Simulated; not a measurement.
# SrO (Fm-3m): S_O, q = +1, part 2 of 2

How does the lattice of SrO (Fm-3m) respond to S_O at charge +1, and which states lie at the filling edge? The model is a cell of 54 host atoms with 1 O taken out and 1 S put in.

Plane-wave PAW DFT, r2SCAN; relaxation and single points of a defect supercell at fixed charge in a uniform background.

So far: The structure; Geometry, r2SCAN.

**3. Levels and charges at this geometry**

Level of this step: plane-wave PAW DFT, r2SCAN; single point of a charged defect supercell on the structure relaxed with r2SCAN; PAW set soft_1.

The relaxed structure is kept and the sampling changed to a 2×2×2 shifted mesh. This run also reports how far each state near the gap is spread, and the spin density at the nuclei.

The sampling is now a 2×2×2 shifted mesh.

The input, qp1_M1.point/input.yaml:

```yaml
crystal:
  checkpoint: "../qp1_M1.relax.run"
  host: checkpoint
total_charge: 1
basis:
  ecutwfc: 500
  xc_grid: 2
hamiltonian:
  xc: r2scan
  pseudopotentials: { kind: paw, paw: { folder: soft_1 } }
kpoints:
  mp_grid: { grid: [2, 2, 2], shift: [0.5, 0.5, 0.5] }
magnetization:
  spin_polarized: true
  initial_magnetization: 1
  spin_locking: { lock_magnetization: hard }
scf:
  occupations: { method: fermi_dirac, width: 0.01 }
  max_iter: 100
output:
  forces: true
  eigenvalues: true
  charged_corrections:
    epsilon: 3.86
    static_epsilon: 21.43
    defect_position: [0.666667, 0.666667, 0.333333]
  eigenstates: { localisation: true }
  populations: true
  efg: {}
  band_densities: [{ bands: [v1, v1] }, { bands: [c1, c1] }]
  write_density: true
  write_potential: true
  volumetric_format: npy
  elf: true
checkpoint:
  read: "../qp1_M1.relax.run"
  write: "../qp1_M1.point.run"
  compress: false
  write_wavefunctions: false
  write_every: 100000
```

Launch:

```console
> dft run input.yaml --threads 4 --pin off --max-ram 15073MiB --backend cpu --events-out ev --progress --plain --runs-dir out
```

Numbers of over 12 decimals in the logs are rounded to 6 here.

What it wrote:

```text
[...]
crystal.checkpoint: the structure is that of <dir>, a `relax` run, at its step 6: its result, under r2scan at a charge of 1 e; 54 atoms read, 0 with a starting moment; crystal.structure_sha256 for this input is
Sr: output.efg is read without spin–orbit coupling, which moves field gradients at and beside such atoms by some per cent and up to a factor of two; PAW files take it under magnetization.noncollinear and magnetization.spin_orbit
[...]
Crystal: 54 atoms, lattice volume = 927.516 Å³
Basis set: ecut = 500 eV, 23505 PW (Γ), exchange–correlation on 160×160×160 points (8 copies of the dense FFT grid, shifted against one another)
Bands: 270, of which v1, the nominal top of the filled ones, is band 216 counted from 1 (215 counted from 0)
Symmetry: 1 space group operations
[...]
k-points: 4 of 8 (time reversal used)
[...]
Stability of the state it starts from, as read at its close in the collinear treatment: not read, because the mixer in use, unlike msr1, does not test its closes by its own steps (another_mixer); its run was given moments
Starting moments: Σ|m| = 1 μB on 54 of 54 sites; this step starts from the density that it was given
[...]
SCF iter   1: F=—  HF=-111775.775611 eV  |F-HF|=—  |Δ(HF+E_count)|=         —  Δρ=2.04e-3 (↑2.73e-4 ↓2.04e-3)  dr2=3.26e-2  dr2_τ=3.72e-4  dr2_m=8.70e-3  M=1.000 μB ∫|m|=1.194 μB  β_m=1.20  ethr=7.19e-6  ⟨swp⟩=13.2  Hψ=20521  notcnv=0  defer=30
[...]
spin=Collinear: Kerker preconditioning applied to the charge; magnetization (m = ρ↑ − ρ↓) channel mixes plain (no charge-response kernel on spin).
SCF iter   2: F=—  HF=-111775.783814 eV  |F-HF|=—  |Δ(HF+E_count)|=   8.20e-3  Δρ=1.57e-3 (↑7.00e-4 ↓1.57e-3)  dr2=4.81e-2  dr2_τ=1.50e-4  dr2_m=1.98e-3  M=1.000 μB ∫|m|=1.193 μB  β_m=1.20  ethr=7.19e-6  ⟨swp⟩=3.0  Hψ=4198  notcnv=0  defer=294  κ⁻¹=1.0e0(r=1)
[...]
SCF iter  16: F=-111775.782287 eV  HF=-111775.782287 eV  |F-HF|=1.46e-11  |Δ(HF+E_count)|=   1.05e-8  Δρ=5.68e-7 (↑4.81e-7 ↓5.68e-7)  dr2=6.53e-9  dr2_τ=7.72e-11  dr2_m=1.99e-10  M=1.000 μB ∫|m|=1.186 μB  ethr=4.80e-12  ⟨swp⟩=8.2  Hψ=12472  notcnv=0
SCF 1 converged in 16 iterations: F = -111775.782287 eV  dr2 = 6.53e-9
[...]
this state was not tested for a lower state beside it, because the mixer in use, unlike msr1, does not test its closes by its own steps (another_mixer; see scf.mixing.algorithm and scf.lower_state_search)
SCF converged after 16 iterations
Magnetization: 1.0000 μB (216.0000 up, 215.0000 down)
Absolute magnetization: 1.1842 μB (∫|ρ↑−ρ↓|, with the PAW one-centre terms)
[...]
Per-site moments (μB) at R_I (Å): [(-0.000644747, 1.053065), (0.047135, 1.003869), (-0.000645736, 1.053216), [... 51 left out ...]
Free energy (F): -111775.782287 eV
[...]
Internal energy: -111775.775490 eV  (E = F + TS)
E sigma→0 (E₀):  -111775.778888 eV
Entropy (-TS):   -0.006797 eV (-0.126 meV/atom)
Fermi energy:    7.544418 (↑ 9.562898, ↓ 7.544418) eV
[...]
--- Forces (eV/Å), atoms counted from 1 ---
  atom   1  Sr    -0.00394419    -0.04070797    -0.00896095
  atom   2  O      0.00476625    -0.00504541     0.03767236
  [... 11 atoms left out ...]
  atom  14  O     -0.01690135     0.00646958     0.01125670
  [... 12 atoms left out ...]
  atom  27  Sr     0.03078910    -0.00978907     0.01295220
  [... 3 atoms left out ...]
  atom  31  Sr    -0.04007948     0.01299654    -0.01168928
  [... 1 atom left out ...]
  atom  33  Sr    -0.01351854     0.03678220    -0.03670468
  [... 2 atoms left out ...]
  atom  36  O      0.01949530     0.00053513    -0.00863334
  [... 1 atom left out ...]
  atom  38  O      0.00722475    -0.01799798    -0.00511059
  [... 4 atoms left out ...]
  atom  43  Sr     0.00519758    -0.03667735     0.03051650
  [... 1 atom left out ...]
  atom  45  Sr     0.04076181    -0.01012442     0.01115814
  [... 3 atoms left out ...]
  atom  49  Sr    -0.03085359     0.00811369    -0.00374290
  [... 2 atoms left out ...]
  atom  52  S      0.00060278    -0.00081614    -0.00068180
  [... 2 atoms left out ...]
  max |Σ_I F_I| component: 4.10e-3 eV/Å
--- PAW observables at the nuclei: V_zz in 10²¹ V/m², potentials from the cell's mean, atoms counted from 1 ---
  [... 26 lines on atoms farther from the defect left out ...]
  atom  14  O  V_zz =    +1.220124   η = 0.3554   by run symmetry: allowed
            electrostatic potential = -625.949674 V   contact ρ = 2156.007148 e/Å³   contact ρ_s (e/Å³): all electrons +0.054834, valence +0.151166
  [... 24 lines on atoms farther from the defect left out ...]
  atom  27  Sr V_zz =    -4.188276   η = 0.0141   by run symmetry: allowed
[...]
atom  31  Sr V_zz =    -4.300426   η = 0.0354   by run symmetry: allowed
[...]
atom  33  Sr V_zz =    -4.204067   η = 0.0365   by run symmetry: allowed
[...]
atom  36  O  V_zz =    +1.231729   η = 0.3547   by run symmetry: allowed
[...]
atom  38  O  V_zz =    +0.834908   η = 0.4609   by run symmetry: allowed
[...]
atom  43  Sr V_zz =    -4.203870   η = 0.0331   by run symmetry: allowed
[...]
atom  45  Sr V_zz =    -4.305060   η = 0.0279   by run symmetry: allowed
[...]
atom  49  Sr V_zz =    -4.144510   η = 0.0177   by run symmetry: allowed
[...]
atom  52  S  V_zz =    -3.662443   η = 0.5532   by run symmetry: allowed
[...]
--- Charged-cell corrections in eV (Makov–Payne, q = +1.000 e, ε = 3.860 of the electrons, 21.430 with the ions) ---
[...]
E_corr1          = +0.552417  (monopole, q²α_M/2εL)
  F Makov-Payne    = n/a  (the rows are of the electrons' constant alone; dft place-levels tells what screens the charge)
[...]
--- Band table (eV; the first three rows and the last of 8) ---
[...]
[... further k-points left out ...]
--- Löwdin populations: 54 sites ---
  site symbol       q [e]    m [muB]
     0     Sr      8.3277    -0.0014
     1      O      7.3558     0.0500
  [... 11 atoms left out ...]
    13      O      7.3393     0.0637
  [... 12 atoms left out ...]
    26     Sr      8.3346    -0.0012
  [... 3 atoms left out ...]
    30     Sr      8.3359    -0.0013
  [... 1 atom left out ...]
    32     Sr      8.3350    -0.0013
  [... 2 atoms left out ...]
    35      O      7.3389     0.0645
  [... 1 atom left out ...]
    37      O      7.3466     0.0504
  [... 4 atoms left out ...]
    42     Sr      8.3350    -0.0013
  [... 1 atom left out ...]
    44     Sr      8.3358    -0.0013
  [... 3 atoms left out ...]
    48     Sr      8.3346    -0.0012
  [... 2 atoms left out ...]
    51      S      7.2078     0.1911
  [... 2 atoms left out ...]
  spilling = 0.017700 (of n_electrons = 431.000000)
--- Band densities, each state counted as filled ---
  window                                       electrons  max residual (eV)  cut levels
  bands: [v1, v1]                    1.000000 + 1.000000             2.9e-6           1
  bands: [c1, c1]                    1.000000 + 1.000000             1.2e-4           0
```

Wall time 7.2 min (4 threads of Arm Neoverse V1, shared host); peak memory 6.4 GiB.

In the SCF lines HF is the Harris–Foulkes energy and dr2 the Hartree energy of the density residual, in eV; the loop may stop once dr2 is under the threshold and the program's other checks hold. Hψ counts applications of the Hamiltonian.

Under r2SCAN at a 2×2×2 shifted mesh the largest force component on this structure is 0.04 eV/Å.

From eigenstates.tsv, first k-point; energies on the run's zero. The participation number counts the atoms that a state is spread over, of 54; bands count from 0.

| spin | band | energy (eV) | occupation | participation | largest share on | share |
| --- | --- | --- | --- | --- | --- | --- |
| down | 208 | 7.462 | 1.00 | 19.1 | O28 | 0.08 |
| down | 209 | 7.470 | 1.00 | 20.6 | O18 | 0.08 |
| down | 210 | 7.472 | 1.00 | 20.9 | O4 | 0.08 |
| down | 211 | 7.477 | 1.00 | 12.3 | S52 | 0.22 |
| down | 212 | 7.510 | 0.97 | 22.9 | S52 | 0.09 |
| down | 213 | 7.514 | 0.95 | 22.5 | S52 | 0.08 |
| down | 214 | 7.593 | 0.01 | 20.6 | S52 | 0.14 |
| down | 215 | 7.607 | 0.00 | 16.9 | S52 | 0.17 |
| down | 216 | 11.845 | 0.00 | 49.1 | Sr31 | 0.03 |
| down | 217 | 11.850 | 0.00 | 49.2 | Sr27 | 0.03 |
| down | 218 | 11.923 | 0.00 | 47.6 | S52 | 0.04 |
| up | 210 | 7.412 | 1.00 | 19.6 | O44 | 0.09 |
| up | 211 | 7.420 | 1.00 | 22.8 | O26 | 0.08 |
| up | 212 | 7.423 | 1.00 | 20.0 | O26 | 0.09 |
| up | 213 | 7.428 | 1.00 | 27.2 | S52 | 0.06 |
| up | 214 | 7.505 | 1.00 | 24.1 | O18 | 0.06 |
| up | 215 | 7.506 | 1.00 | 22.6 | O18 | 0.06 |
| up | 216 | 11.843 | 0.00 | 49.0 | Sr31 | 0.03 |
| up | 217 | 11.847 | 0.00 | 49.1 | Sr27 | 0.03 |
| up | 218 | 11.922 | 0.00 | 47.5 | S52 | 0.04 |
| up | 219 | 12.310 | 0.00 | 48.1 | Sr27 | 0.03 |
| up | 220 | 12.315 | 0.00 | 48.2 | Sr31 | 0.03 |

Löwdin populations of the atoms near the centre, and their excess over far atoms of the same element, which can also hold differences between inequivalent host sites (the log counts sites from 0):

| atom | distance from the centre (Å) | electrons | excess |
| --- | --- | --- | --- |
| S52 | 0.01 | 7.208 | - |
| Sr43 | 2.76 | 8.335 | 0.008 |
| Sr31 | 2.76 | 8.336 | 0.009 |
| Sr49 | 2.76 | 8.335 | 0.008 |
| Sr27 | 2.77 | 8.335 | 0.008 |
| Sr45 | 2.77 | 8.336 | 0.009 |
| Sr33 | 2.77 | 8.335 | 0.008 |
| O14 | 3.66 | 7.339 | -0.021 |

The largest moments in the atoms' spheres: S52 0.15, O36 0.06, O14 0.06, O38 0.05, O48 0.05, O2 0.05 μB.

Contact couplings A = (2/3) μ0 ge μB gN μN ρs / (2S h), for each element's most abundant magnetic isotope:

| atom | isotope | distance from the centre (Å) | contact spin density (e/Å³) | A (MHz) |
| --- | --- | --- | --- | --- |
| S52 | 33S | 0.01 | 0.211 | 10.7 |
| O36 | 17O | 3.67 | 0.0555 | -5.0 |
| O14 | 17O | 3.66 | 0.0548 | -4.9 |
| O38 | 17O | 3.67 | 0.0431 | -3.9 |
| O48 | 17O | 3.68 | 0.0429 | -3.9 |
| O2 | 17O | 5.19 | 0.0411 | -3.7 |
| O30 | 17O | 5.20 | 0.0406 | -3.6 |
| O8 | 17O | 5.20 | 0.0382 | -3.4 |
| O24 | 17O | 5.20 | 0.0376 | -3.4 |
| Sr5 | 87Sr | 7.74 | -0.116 | 3.3 |

Spin density in the ac plane at fractional y = 0.667, through the centre, with atoms of O and S within 0.45 Å of it.

Ten even steps from '_' (-0.08 × 1e-2 e/Å³) to '@' (9.19 × 1e-2 e/Å³), each cell a mean:
```
##@@::______________....________________::--..________________
..--::____________________________________..__________________
______________________________________________________________
______________________________________________________________
______________________________________________________________
________________..____________________________________________
________________--**::________________..::__________________..
..______________..##%%--______________..--::________________::
....________________++@@==______________..--..________________
______________________::::____________________________________
______________________________________________________________
______________________________________________________________
____________________________________..________________________
__________________________________::----..____________________
__________________..______________::==++--________________....
--..______________----::____________::::..__..____________..--
::::..______________::--..________________::==--..____________
__________________________________________--++==::____________
__________________________________________..::::..____________
______________________________________________________________
______________________________________________________________
__________________________________________________________..__
..________________..__________________....______________..==**
**..______________..::..______________..--::______________--@@
```
Columns run along a (10.9 Å), rows up along c (10.9 Å). Atoms in or near the plane, at fractional coordinates: O at (0.00, 0.00), O at (0.00, 0.33), O at (0.00, 0.67), O at (0.33, 0.00), O at (0.33, 0.33), O at (0.33, 0.67), O at (0.67, 0.00), S at (0.67, 0.33), O at (0.67, 0.67).

Electrostatic potential energy in the ac plane at fractional y = 0.667, through the centre, with atoms of O and S within 0.45 Å of it. With pseudopotentials it is smooth inside the atoms' cores, unlike the true potential.

Ten even steps from '0' (-29 eV) to '9' (13 eV), each cell a mean:
```
0169999995104999999610289999983
7689999999867999999986699999999
9999999999999999999999999999999
9999999999999999999999999999999
9999999999999999999999999999999
9999999999999999999999999999999
5999999962479999998336999999952
0389999960017999998200499999940
0169999995104999999720289999983
7689999999868999999997799999999
9999999999999999999999999999999
9999999999999999999999999999999
9999999999999999999999999999999
9999999999999999997678999999999
4899999962489999984002799999952
0289999960017999994010179999950
0169999994004999998300048999983
7689999999868999999863268999999
9999999999999999999998889999999
9999999999999999999999999999999
9999999999999999999999999999999
9999999999999999999999999999999
5899999973479999998436999999953
0389999960017999998200599999940
```
Columns run along a (10.9 Å; values clipped at the 3rd and 97th percentile), rows up along c (10.9 Å). Atoms in or near the plane, at fractional coordinates: O at (0.00, 0.00), O at (0.00, 0.33), O at (0.00, 0.67), O at (0.33, 0.00), O at (0.33, 0.33), O at (0.33, 0.67), O at (0.67, 0.00), S at (0.67, 0.33), O at (0.67, 0.67).

ELF in the ac plane at fractional y = 0.667, through the centre, with atoms of O and S within 0.45 Å of it. It is the smooth field of the valence electrons, not physical close to the nuclei.

Values, 13 rows by 16 columns, each cell a mean:
```
0.72 0.73 0.17 0.08 0.52 0.72 0.78 0.35 0.04 0.36 0.71 0.76 0.57 0.06 0.18 0.66
0.35 0.36 0.10 0.03 0.06 0.27 0.39 0.18 0.03 0.04 0.19 0.39 0.29 0.05 0.03 0.10
0.13 0.04 0.04 0.18 0.33 0.21 0.05 0.03 0.10 0.32 0.29 0.08 0.04 0.05 0.25 0.32
0.69 0.28 0.04 0.40 0.78 0.72 0.45 0.05 0.19 0.74 0.74 0.61 0.14 0.07 0.59 0.77
0.66 0.71 0.13 0.17 0.68 0.63 0.77 0.30 0.06 0.53 0.67 0.74 0.53 0.06 0.33 0.72
0.58 0.55 0.14 0.03 0.14 0.50 0.60 0.27 0.03 0.07 0.37 0.60 0.43 0.06 0.04 0.25
0.07 0.06 0.04 0.08 0.13 0.08 0.06 0.05 0.21 0.39 0.31 0.11 0.05 0.03 0.11 0.13
0.55 0.14 0.04 0.38 0.72 0.64 0.24 0.05 0.52 0.83 0.77 0.68 0.19 0.07 0.54 0.73
0.63 0.63 0.10 0.29 0.75 0.59 0.73 0.20 0.35 0.81 0.25 0.54 0.71 0.14 0.46 0.73
0.73 0.70 0.18 0.04 0.33 0.70 0.74 0.33 0.05 0.43 0.77 0.75 0.80 0.27 0.08 0.47
0.14 0.17 0.06 0.04 0.05 0.11 0.18 0.09 0.03 0.05 0.21 0.43 0.41 0.13 0.04 0.05
0.31 0.05 0.04 0.28 0.55 0.42 0.10 0.03 0.14 0.51 0.49 0.19 0.03 0.06 0.40 0.54
0.69 0.47 0.06 0.36 0.78 0.65 0.63 0.12 0.17 0.74 0.67 0.71 0.26 0.06 0.57 0.74
```
Columns run along a (10.9 Å), rows up along c (10.9 Å). Atoms in or near the plane, at fractional coordinates: O at (0.00, 0.00), O at (0.00, 0.33), O at (0.00, 0.67), O at (0.33, 0.00), O at (0.33, 0.33), O at (0.33, 0.67), O at (0.67, 0.00), S at (0.67, 0.33), O at (0.67, 0.67).

From the caveats of place-levels on the r2SCAN run of this state at a 2×2×2 shifted mesh, each cut to its opening words:

- charge +1 (1 μB): it parts from the run at its places by a charge that spreads by about 3.1 Å along one vector (1.5 Å or more is wide), by its potential at epsilon 3.86, taken [...]
- charge +1 (1 μB): a band-filling correction moves a carrier to the host's band edge, which changes its energy by -0.143 eV
- charge +1 (1 μB): its alignment with the host at atomic sites is doubtful: the cell is too small to show whether the defect's potential has decayed: take a larger one
- charge +1 (1 μB): flagged: stability check not made

**4. What came out**

```
charge                                                                 : +1
total moment                                                           : 1.00 μB, locked in the input
energy gained in the first finished relaxation of this state as set up : 2.08 eV, from the randomly displaced start
largest displacement from the ideal sites                              : 0.18 Å
neighbours of S52                                                      : Sr 2.76, Sr 2.76, Sr 2.76, Sr 2.76, Sr 2.76, Sr 2.76 Å
move of S52 off its site                                               : 0.00 Å
states at the filling edge                                             : filled in part
largest moment in an atom's sphere                                     : 0.15 μB on S52
```

**Reading.** At charge +1 the cell relaxes by 2.08 eV from its start (a figure that depends in part on that start) in its first finished relaxation; after the last one (r2SCAN) atoms stand up to 0.18 Å from the ideal sites. place-levels (r2SCAN) holds charge +1 at 1 μB, and puts (+1/0) at 0.00 eV (with band filling) above the valence top, with a gap of 3.80 eV. The energy fell by 2.080 eV from the randomly displaced start; against the sites as typed, Sr27 ends farthest off, by 0.18 Å, once the mean shift is taken out. Against a neutral run at the same places, place-levels reads the difference in charge as wide (3.10 Å where it is widest against the cell, wide from 1.55 Å); the carrier so read can be that of either run. Under r2SCAN at a 2×2×2 shifted mesh, some levels at the filling edge are filled in part, under a smearing of 0.01 eV. Under r2SCAN at a 2×2×2 shifted mesh, the place-levels run that reads this state adds a band-filling term of -0.14 eV, which it does where it finds carriers beyond a band edge of the host. Keep in mind: r2SCAN makes the gap too small and tends to spread out bound carriers.

[Logs are printed without paths, hosts, clocks, repeated set-up lines and the standing remarks that a program may print on its own settings, such as how far it seeks lower states.]

[Hosts, paths, dates, database ids (printed as entryN), source tags and the programs' standing remarks are cut or masked in the printed files.]

[A defect's name tells the site on which it was built; relaxed atoms can leave that site.]

[For some hosts the program warned that the k-mesh of the response run may be too coarse for force constants and the static dielectric constant; such warnings are not shown here.]
